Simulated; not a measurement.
# The gap of LiH (Fm-3m): a ladder of methods and an error budget, part 2 of 2

The study climbs from cheap functionals to G0W0 on LiH (Fm-3m) and then asks what each convergence step is worth.

Density functionals, hybrids, G0W0, plane waves, PAW. Known limits of the many-body steps: not at the basis limit; coarse k mesh.

So far. Step 11 (G0W0, 6×6×6 mesh, 108 empty bands, screening to 200 eV): Against the run with 6×6×6 mesh, 50 empty bands, screening to 120 eV, the gap moves by +0.08 eV. Step 12 (G0W0@PBE, 4×4×4 mesh, 50 empty bands, screening to 120 …): Against the run with 6×6×6 mesh, 50 empty bands, screening to 120 eV, the gap moves by −0.16 eV.

The database entry behind the starting cell differs from later determinations by our own check (the deuteride, about 0.2 % short), so it need not match the best structure at ambient conditions.

In doubt: masses and optical values from hybrid runs of this build are listed as unsure (steps 13, 16), which bears on the screening that GW takes from such a start.

**13. G0W0@HSE06, 6×6×6 mesh, 50 empty bands, screening to 120 eV**

The same correction from a different start measures what one shot leaves open.

This step: G0W0 on HSE06, plane waves, PAW.

File input.yaml:

```yaml
crystal:
  lattice:
    - [0.0, 2.03675, 2.03675]
    - [2.03675, 0.0, 2.03675]
    - [2.03675, 2.03675, 0.0]
  atoms:
    - { symbol: Li, position: [0.0, 0.0, 0.0] }
    - { symbol: H, position: [0.5, 0.5, 0.5] }
kpoints:
  mp_grid: { grid: [6, 6, 6] }
hamiltonian:
  xc: hse06
scf:
  occupations: { method: fixed }
gw:
  n_empty_bands: 50
  ecut_chi: 120
  qp_bands: [v2, c2]
  qp_kpoints: band_edges
  screening: { model: contour_deformation }
```

Started as:

```sh
dft run input.yaml --threads 3 --pin off --max-ram 92160MiB --backend cuda --events-out ev --progress --plain --runs-dir out --devices 1 --max-vram 13GiB  # rebuilt from the run's record
```

Elapsed: 18 s, on 1 × NVIDIA H100 80GB HBM3 (shared by 6 runs) with 3 threads of AMD EPYC 7R13 (Zen 3), shared host; peak memory 1.1 GiB.

This step gave:

```yaml
bands_summed: 52
rpa_eps_infinity_on_this_mesh_eigenvalues: 3.394, 3.394, 3.394
plane_waves_in_the_screening_matrix: 59
g0w0_gap_on_the_mesh: 5.419 eV
k_of_the_valence_top: 0, -0.5, -0.5
k_of_the_conduction_bottom: 0, -0.5, -0.5
starting_gap_on_the_mesh: 4.000 eV
least_direct_g0w0_gap_on_the_computed_points: 5.419 eV
```

Against the run with 6×6×6 mesh, 50 empty bands, screening to 120 eV on PBE, the gap moves by +0.62 eV, while the start moved by +0.98 eV.

**14. G0W0@PBE, 6×6×6 mesh, 50 empty bands, screening to 120 eV, plasmon pole**

A plasmon pole stands in for the full frequency dependence of the screening; this run shows what that costs in accuracy.

This step: G0W0 on PBE, plane waves, PAW.

Edit input.yaml of step 13 so:

```diff
@@ -11,3 +11,3 @@
 hamiltonian:
-  xc: hse06
+  xc: pbe
 scf:
@@ -19,2 +19,2 @@
   qp_kpoints: band_edges
-  screening: { model: contour_deformation }
+  screening: { model: godby_needs }
```

It took 7 s on 1 × NVIDIA H100 80GB HBM3 (shared by 6 runs) with 3 threads; peak memory 0.95 GiB; 9.2 s of CPU time.

Numbers from this step:

```
bands summed                                 : 52
plasmon-pole fit frequency                   : 18.07 eV
RPA ε∞ on this mesh (eigenvalues)            : 4.186, 4.186, 4.186
plane waves in the screening matrix          : 59
G0W0 gap on the mesh                         : 4.820 eV
k of the valence top                         : 0, -0.5, -0.5
k of the conduction bottom                   : 0, -0.5, -0.5
starting gap on the mesh                     : 3.018 eV
least direct G0W0 gap on the computed points : 4.820 eV
```

Against the run with 6×6×6 mesh, 50 empty bands, screening to 120 eV, the gap moves by +0.019 eV.

**15. G0W0@PBE, 6×6×6 mesh, 50 empty bands, screening to 120 eV, hard PAW files**

Other atomic data (hard PAW) test the pseudisation: the cutoff goes from 420 to 800 eV, with the same valence electrons.

Edit input.yaml of step 14 so:

```diff
@@ -12,2 +12,3 @@
   xc: pbe
+  pseudopotentials: { kind: paw, source: dft }
 scf:
@@ -19,2 +20,2 @@
   qp_kpoints: band_edges
-  screening: { model: godby_needs }
+  screening: { model: contour_deformation }
```

Run time: 10 s. Hardware: 1 × NVIDIA H100 80GB HBM3 (shared by 6 runs) with 3 threads; peak memory 0.99 GiB; 13 s of CPU time.

Numbers from this step:

- bands summed: 52
- RPA ε∞ on this mesh (eigenvalues): 4.190, 4.190, 4.190
- plane waves in the screening matrix: 59
- G0W0 gap on the mesh: 4.796 eV
- k of the valence top: 0, -0.5, -0.5
- k of the conduction bottom: 0, -0.5, -0.5
- starting gap on the mesh: 3.016 eV
- least direct G0W0 gap on the computed points: 4.796 eV

Against the run with 6×6×6 mesh, 50 empty bands, screening to 120 eV, the gap moves by −0.006 eV.

**16. G0W0@PBE0, 6×6×6 mesh, 50 empty bands, screening to 120 eV**

This step: G0W0 on PBE0, plane waves, PAW.

Edit input.yaml of step 15 so:

```diff
@@ -11,4 +11,3 @@
 hamiltonian:
-  xc: pbe
-  pseudopotentials: { kind: paw, source: dft }
+  xc: pbe0
 scf:
```

Run time: 18 s. Hardware: 1 × NVIDIA H100 80GB HBM3 (shared by 6 runs) with 3 threads; peak memory 1.1 GiB.

Numbers from this step:

```
bands summed                                 : 52
RPA ε∞ on this mesh (eigenvalues)            : 3.148, 3.148, 3.148
plane waves in the screening matrix          : 59
G0W0 gap on the mesh                         : 5.671 eV
k of the valence top                         : 0, -0.5, -0.5
k of the conduction bottom                   : 0, -0.5, -0.5
starting gap on the mesh                     : 4.697 eV
least direct G0W0 gap on the computed points : 5.671 eV
```

Against the run with 6×6×6 mesh, 50 empty bands, screening to 120 eV on HSE06, the gap moves by +0.25 eV, while the start moved by +0.70 eV.

**17. The ladder**

Times are wall times on 1 × NVIDIA H100 80GB HBM3 (shared by 6 runs) with 3 threads of AMD EPYC 7R13 (Zen 3), shared host, good to a factor of about two. G0W0 rows are gaps on the mesh, lowered by the amount that the mesh misses the start's edges, a rough step that assumes the same correction there.

```tsv
level	gap (eV)	least direct gap (eV)	time
PBE	3.02	3.02	5.9 s
LDA	2.66	2.66	4 s
r2SCAN	3.66	3.66	5 s
HSE06	4.00	4.00	14 s
PBE0	4.70	4.70	7.7 s
DDH-PBE0	4.58	4.58	13 s
G0W0@PBE (17 empty bands)	4.62	-	7.8 s
G0W0@PBE (50 empty bands)	4.80	-	9.1 s
G0W0@PBE (108 empty bands)	4.89	-	15 s
G0W0@PBE (50 empty bands, 4×4×4)	4.65	-	5.4 s
G0W0@HSE06 (50 empty bands)	5.42	-	18 s
G0W0@PBE (50 empty bands, plasmon pole)	4.82	-	7 s
G0W0@PBE (50 empty bands, hard PAW)	4.80	-	10 s
G0W0@PBE0 (50 empty bands)	5.67	-	18 s
```

**18. Adding up the best estimate**

```tsv
term	eV	running total (eV)
G0W0 on the mesh, top rung	4.885	4.885
to the limit, by a line in one over the bands through the two top rungs	+0.075	4.960
```

Changes that are not added in, each against a run with equal bands and cutoff:

```tsv
change	eV
the coarser 4×4×4 mesh (change of the correction alone)	−0.15
start HSE06	+0.62
plasmon pole in place of full frequency	+0.02
hard PAW files	−0.01
start PBE0	+0.87
```

**19. Outcome**

| Quantity | Value |
| --- | --- |
| PBE gap | 3.02 eV, direct |
| HSE06 | 4.00 eV |
| PBE0 | 4.70 eV |
| DDH-PBE0 | 4.58 eV |
| G0W0, top rung on the mesh | 4.89 eV |
| best estimate, G0W0@PBE | 4.96 eV |
| GW settings of the top rung | 6×6×6 mesh, 108 empty bands, screening to 200 eV |
| known limits | one-shot GW, static lattice |

What this shows: The best estimate for G0W0@PBE is 4.96 eV, direct on the mesh, against 3.02 eV at the start. The pair of rungs below gives a limit −0.06 eV away. Of the changes left open the largest, +0.87 eV, comes from starting at PBE0. Among the functionals PBE0 comes nearest: −0.26 eV from the estimate. The RPA ε∞ on the GW mesh averages 4.2 against 4.3 from perturbation theory, which takes a denser mesh of its own and holds the xc response as well. All runs took 2.5 min, 61 % of it in G0W0.

[Paths, hosts, dates, memory and timing lines, banners, echoed tables and standing remarks are left out of the program output.]

[Logs are printed without paths, hosts, clocks, repeated set-up lines and the standing remarks that a program may print on its own settings, such as how far it seeks lower states.]

[Runs of the session that timed out or met a known fault of the program may be left out.]

[Cells called generated may have been cut or substituted from an entry of the Crystallography Open Database or the Materials Project.]

[Hosts, paths, dates, database ids (printed as entryN), source tags and the programs' standing remarks are cut or masked in the printed files.]
